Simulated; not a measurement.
# Polarisability and absorbance of two-dimensional WI2O2, part 2 of 2

Wanted: the polarisability per area and the absorbance of a WI2O2 sheet.

DFT, PBE, plane-wave PAW, default files, scalar-relativistic, independent-particle optical response without local fields.

So far: Starting point; Relaxation.

## 3. Ground state and bands

First the ground state: is it a metal or has it a gap?

This step: DFT, PBE, plane-wave PAW, default files, scalar-relativistic, ground state.

The cell differs from the one that the last finished run ended in (c 34.490 → 20.440 Å).

input.yaml reads:

```yaml
crystal:
  lattice:
    - [3.8215308855, 0.0, 0.0]
    - [0.0, 3.8215889404, 0.0]
    - [0.0, 0.0, 20.44]
  atoms:
    - { symbol: W, position: [0.0, 0.0, 0.5] }
    - { symbol: I, position: [0.0, 0.0, 0.6330569368] }
    - { symbol: I, position: [0.0, 0.0, 0.3669430632] }
    - { symbol: O, position: [0.5, 0.0, 0.5] }
    - { symbol: O, position: [0.0, 0.5, 0.5] }
kpoints:
  mp_grid: { grid: [7, 7, 1] }
  band_path:
    path: [[0.5, 0.5, 0.0], [0.0, 0.0, 0.0], [0.0, 0.5, 0.0], [0.5, 0.5, 0.0]]
    npoints: 20
scf:
  occupations: { method: fermi_dirac, width: 0.05 }
  n_extra_bands: 9
hamiltonian:
  xc: pbe
  pseudopotentials: { kind: paw }
output:
  forces: true
  stress: true
  populations: true
  write_bands: true
```

Started as:

```
> dft run input.yaml --threads 4 --pin off --max-ram 8192MiB --backend cpu --events-out ev --progress --plain --runs-dir out
```

Numbers of over 12 decimals in the logs are rounded to 6 here.

Output:

```text
Warning: 8 symmetry operations that the atoms keep within the bar at which the run's group was sought (crystal.symmetry.tolerance 1.0e-5, or twice it) were not taken beside the 8 unitary ones that the detection took (of a slab, those that keep its plane). If the more symmetric cell is meant, write the vectors of crystal.lattice to more decimals, or, with the positions in fractional coordinates, give it by lengths and [...]
[...]
Crystal: 5 atoms, lattice volume = 298.512 Å³
Basis set: ecut = 420 eV, 5829 PW (Γ), exchange–correlation on 54×54×288 points (8 copies of the dense FFT grid, shifted against one another)
Bands: 39, of which v1, the nominal top of the filled ones, is band 30 counted from 1 (29 counted from 0)
Symmetry: 8 space group operations
k-points: 16 of 49
[...]
SCF iter   1: F=—  HF=-26546.861283 eV  |F-HF|=—  |Δ(HF+E_count)|=         —  Δρ=3.87e-3  dr2=2.96e-1  ethr=1.77e-3  ⟨swp⟩=8.6  Hψ=2997  notcnv=0  defer=12
[...]
SCF iter  10: F=-26546.829627 eV  HF=-26546.829627 eV  |F-HF|=5.07e-9  |Δ(HF+E_count)|=   1.35e-8  Δρ=3.04e-6  dr2=1.31e-8  ethr=1.67e-10  ⟨swp⟩=15.3  Hψ=3179  notcnv=0
SCF 1 converged in 10 iterations: F = -26546.829627 eV  dr2 = 1.31e-8
[...]
NSCF: frozen V_eff on 61 k-points
SCF converged after 10 iterations
Free energy (F): -26546.829627 eV
[...]
Internal energy: -26546.823421 eV  (E = F + TS)
E sigma→0 (E₀):  -26546.826524 eV
Entropy (-TS):   -0.006206 eV (-1.241 meV/atom)
Fermi energy:    -0.185173 eV
[...]
--- Stress (GPa, compression-positive) ---
        0.000933       0.000000       0.000000
        0.000000      -0.000817       0.000000
        0.000000       0.000000      -0.000790
  P = ⅓ Tr σ = -0.0002 GPa (-0.002 kbar)
--- Band table (eV; the first three rows and the last of 16) ---
  k-point 0: bands = [... 26 lower, -1.8801, -1.8800, -0.7842, -0.5418, -0.5417, 0.4467, 0.4468, 2.1463, ... 5 higher]
  k-point 1: bands = [... 26 lower, -1.8466, -1.3119, -1.2022, -0.4992, 0.0310, 0.3444, 0.4862, 2.2706, ... 5 higher]
  k-point 2: bands = [... 26 lower, -2.2004, -1.7745, -1.7706, -0.3607, 0.5804, 1.3009, 1.3732, 2.4818, ... 5 higher]
  k-point 15: bands = [... 26 lower, -2.3137, -2.1747, -2.0202, -1.9936, 2.2938, 2.3199, 3.3630, 3.6854, ... 5 higher]
--- Löwdin populations: 5 sites ---
  site symbol       q [e]
     0      W     12.5808
     1      I     17.0597
     2      I     17.0597
     3      O      6.5648
     4      O      6.5648
  spilling = 0.002836 (of n_electrons = 60.000000)
```

Elapsed: 7.5 s, on 4 threads of Arm Neoverse V2, shared host; peak memory 0.8 GiB; 29 s of CPU time.

Read-outs, printed or worked out from the files:

| Property | Result |
| --- | --- |
| free energy | -26546.8296 eV |
| Fermi energy | -0.1852 eV |
| electrons | 60 |
| symmetry operations | 8 |
| gap on the path | 0 eV |

There are states at the Fermi level within the smearing, so the occupations stay smeared and the carriers get a Drude term.

The electronic bands at the labelled points (eV, zero at the Fermi level; # counts the bands kept):

| point | #11 | #12 | #13 | #14 | #15 | #16 | #17 | #18 |
| --- | --- | --- | --- | --- | --- | --- | --- | --- |
| M | -2.06 | -2.06 | -1.92 | -1.73 | 2.64 | 2.64 | 3.61 | 4.08 |
| halfway | -1.75 | -1.61 | -1.35 | -1.29 | 1.16 | 1.29 | 2.09 | 3.01 |
| Γ | -1.70 | -1.70 | -0.60 | -0.36 | -0.36 | 0.63 | 0.63 | 2.33 |
| halfway | -1.86 | -1.60 | -1.45 | -0.21 | 0.74 | 1.19 | 1.23 | 2.61 |
| X | -2.50 | -1.70 | -1.51 | -0.04 | 0.86 | 2.59 | 2.67 | 2.88 |
| halfway | -2.27 | -2.12 | -1.46 | -1.12 | 1.28 | 2.61 | 3.21 | 3.32 |
| M | -2.06 | -2.06 | -1.92 | -1.73 | 2.64 | 2.64 | 3.61 | 4.08 |

## 4. Spectrum

With the density converged, the vertical transitions are summed over the zone.

This step: DFT, PBE, plane-wave PAW, default files, scalar-relativistic, independent-particle optical response without local fields.

input.yaml, the sections that differ from step 3:

```yaml
kpoints:
  mp_grid: { grid: [9, 9, 1] }
scf:
  occupations: { method: fermi_dirac, width: 0.1 }
output:
  optics:
    e_range: [0, 20]
    de: 0.05
    sigma: 0.05
    drude_damping: 0.05
    nscf_kmesh: { grid: [14, 14, 1] }
    bands: { spectra_wanted_up_to: 20 }
# crystal, hamiltonian: as in step 3
```

Output:

```text
[...]
Crystal: 5 atoms, lattice volume = 298.512 Å³
Basis set: ecut = 420 eV, 5829 PW (Γ)
Bands: 36, of which v1, the nominal top of the filled ones, is band 30 counted from 1 (29 counted from 0)
Symmetry: 8 space group operations
k-points: 25 of 81
[...]
SCF iter   1: F=—  HF=-26546.870930 eV  |F-HF|=—  |Δ(HF+E_count)|=         —  Δρ=3.76e-3  dr2=2.76e-1  ethr=1.77e-3  ⟨swp⟩=8.1  Hψ=4065  notcnv=0
[...]
SCF iter  12: F=-26546.845846 eV  HF=-26546.845846 eV  |F-HF|=7.28e-12  |Δ(HF+E_count)|=    0.00e0  Δρ=2.52e-8  dr2=1.65e-12  ethr=1.00e-12  ⟨swp⟩=4.9  Hψ=2523  notcnv=0
SCF 1 converged in 12 iterations: F = -26546.845846 eV  dr2 = 1.65e-12
[...]
WARN: output.optics: on 1 of the rows wanted, those up to 20.000 eV, the energy-loss function is not bounded in the bands left out, and is left empty along some axis. In full: what the bands over the 144 summed would add to eps1, eps2 and the energy-loss function is held between a lower and an upper bound (7 Lanczos steps). eps1, eps2 and their loss function (loss_summed_bands) are given on every row as the summed ba [...]
SCF converged after 12 iterations
Free energy (F): -26546.845846 eV
[...]
Internal energy: -26546.817546 eV  (E = F + TS)
E sigma→0 (E₀):  -26546.831696 eV
Entropy (-TS):   -0.028300 eV (-5.660 meV/atom)
Fermi energy:    -0.196688 eV
[...]
--- Band table (eV; the first three rows and the last of 25) ---
  k-point 0: bands = [... 26 lower, -1.8590, -1.8590, -0.7181, -0.5547, -0.5546, 0.4560, 0.4561, 2.1616, ... 2 higher]
  k-point 1: bands = [... 26 lower, -1.8379, -1.3652, -0.9835, -0.5346, -0.1766, 0.3357, 0.4800, 2.2447, ... 2 higher]
  k-point 2: bands = [... 26 lower, -1.8445, -1.7840, -1.5144, -0.4384, 0.5433, 0.8162, 0.8427, 2.4003, ... 2 higher]
  k-point 24: bands = [... 26 lower, -2.2997, -2.2089, -2.0570, -1.9096, 2.3987, 2.4153, 3.3986, 3.8312, ... 2 higher]
```

It took 2.9 min on 4 threads; peak memory 2.5 GiB.

This step gave:

* strongest absorbance peak: 1.664 eV
* peak absorbance: 34.18 %
* bands summed: 144
* spectra valid up to: 29.05 eV
* program's estimate of the k-sum error in Im epsilon: 0.5 %
* electrons in the f-sum: 46.36

The absorbance of the free sheet, E ∥ x or y has structure finer than the step of the table below, so its rows give means over 0.5 eV, whole bins alone (the curve runs from 0.3 to 20 eV). Peaks (eV: height): 1.65: 33.6, 5.50: 7.23, 8.00: 18.7, 10.00: 21.5, 12.90: 16.7.

The absorbance of the free sheet, E ∥ x or y by photon energy; means over each step:

| photon energy (eV) | absorbance of the free sheet, E ∥ x or y (%) |
| --- | --- |
| 1.0 | 0.165 |
| 1.5 | 10.5 |
| 2.0 | 12.1 |
| 2.5 | 3.47 |
| 3.0 | 3.50 |
| 3.5 | 3.09 |
| 4.0 | 3.35 |
| 4.5 | 3.71 |
| 5.0 | 4.76 |
| 5.5 | 5.42 |
| 6.0 | 3.30 |
| 6.5 | 3.73 |
| 7.0 | 6.31 |
| 7.5 | 8.43 |
| 8.0 | 15.1 |
| 8.5 | 15.4 |
| 9.0 | 15.1 |
| 9.5 | 14.8 |
| 10.0 | 18.3 |
| 10.5 | 15.3 |
| 11.0 | 13.4 |
| 11.5 | 11.3 |
| 12.0 | 11.3 |
| 12.5 | 11.3 |
| 13.0 | 13.9 |
| 13.5 | 10.4 |
| 14.0 | 8.40 |
| 14.5 | 7.34 |
| 15.0 | 7.41 |
| 15.5 | 5.36 |
| 16.0 | 6.24 |
| 16.5 | 5.93 |
| 17.0 | 5.58 |
| 17.5 | 5.74 |
| 18.0 | 5.06 |
| 18.5 | 4.53 |
| 19.0 | 4.50 |
| 19.5 | 4.23 |

The Im polarisability per area, E ∥ x or y has structure finer than the step of the table below, so its rows give means over 0.5 eV, whole bins alone (the curve runs from 0.3 to 20 eV). Peaks (eV: height): 1.65: 52.3.

The Im polarisability per area, E ∥ x or y by photon energy; means over each step:

| photon energy (eV) | Im polarisability per area, E ∥ x or y (Å) |
| --- | --- |
| 1.0 | 0.274 |
| 1.5 | 14.8 |
| 2.0 | 11.7 |
| 2.5 | 2.28 |
| 3.0 | 1.91 |
| 3.5 | 1.44 |
| 4.0 | 1.36 |
| 4.5 | 1.34 |
| 5.0 | 1.57 |
| 5.5 | 1.65 |
| 6.0 | 0.892 |
| 6.5 | 0.936 |
| 7.0 | 1.52 |
| 7.5 | 1.94 |
| 8.0 | 3.55 |
| 8.5 | 3.40 |
| 9.0 | 3.12 |
| 9.5 | 2.90 |
| 10.0 | 3.58 |
| 10.5 | 2.72 |
| 11.0 | 2.24 |
| 11.5 | 1.76 |
| 12.0 | 1.68 |
| 12.5 | 1.61 |
| 13.0 | 1.97 |
| 13.5 | 1.37 |
| 14.0 | 1.04 |
| 14.5 | 0.862 |
| 15.0 | 0.846 |
| 15.5 | 0.575 |
| 16.0 | 0.655 |
| 16.5 | 0.602 |
| 17.0 | 0.547 |
| 17.5 | 0.548 |
| 18.0 | 0.466 |
| 18.5 | 0.404 |
| 19.0 | 0.390 |
| 19.5 | 0.357 |

Re polarisability per area, E ∥ x or y against photon energy:

photon energy (eV), Re polarisability per area, E ∥ x or y (Å) and a bar from the least value:
```
      0.5       -3.6 #####
      1.0        6.8 ##############
      1.5       24.5 ##############################
      2.0       -9.5 
      2.5       -2.8 ######
      3.0       -0.9 ########
      3.5       -0.1 ########
      4.0        0.5 #########
      4.5        0.9 #########
      5.0        0.9 #########
      5.5        0.5 #########
      6.0        1.2 #########
      6.5        1.6 ##########
      7.0        2.6 ###########
      7.5        2.0 ##########
      8.0        2.1 ##########
      8.5        0.8 #########
      9.0        0.3 #########
      9.5        0.0 ########
     10.0       -0.6 ########
     10.5       -0.8 ########
     11.0       -1.2 #######
     11.5       -1.0 #######
     12.0       -0.8 ########
     12.5       -0.7 ########
     13.0       -1.5 #######
     13.5       -1.4 #######
     14.0       -1.3 #######
     14.5       -1.1 #######
     15.0       -1.2 #######
     15.5       -0.9 ########
     16.0       -0.7 ########
     16.5       -0.8 ########
     17.0       -0.7 ########
     17.5       -0.7 ########
     18.0       -0.7 ########
     18.5       -0.7 ########
     19.0       -0.6 ########
     19.5       -0.6 ########
     20.0       -0.5 ########
```

## 5. Results

```json
{
  "gap on the path": "0 eV",
  "strongest absorbance peak": "1.66 eV",
  "peak absorbance": "34.2 %"
}
```

In words: At this level (PBE, independent particles) the WI2O2 sheet is metallic or nearly so and absorbs 5.3 % of green light at normal incidence. In the base run the highest peak of the absorbance, the carriers’ rise at the lowest energies apart, is 34.2 % of normally incident light, at 1.66 eV (E ∥ x, up to 20 eV). The carriers' damping of 0.05 eV is typed, not computed; it shapes the response at the lowest energies. The run has no spin polarisation; magnetic order or correlation, untested here, could change the spectrum. Spin-orbit coupling is left out although heavy atoms are present. In the base run the cell is 20.4 Å high, and the in-plane polarisability is (ε − 1) times that height over 4π; a run in another cell uses its own height. The Fermi-Dirac width of 0.1 eV acts as an electron temperature of 1200 K in the carriers' term.

[Logs are printed without paths, hosts, clocks, repeated set-up lines and the standing remarks that a program may print on its own settings, such as how far it seeks lower states.]

[Hosts, paths, dates, database ids (printed as entryN), source tags and the programs' standing remarks are cut or masked in the printed files.]
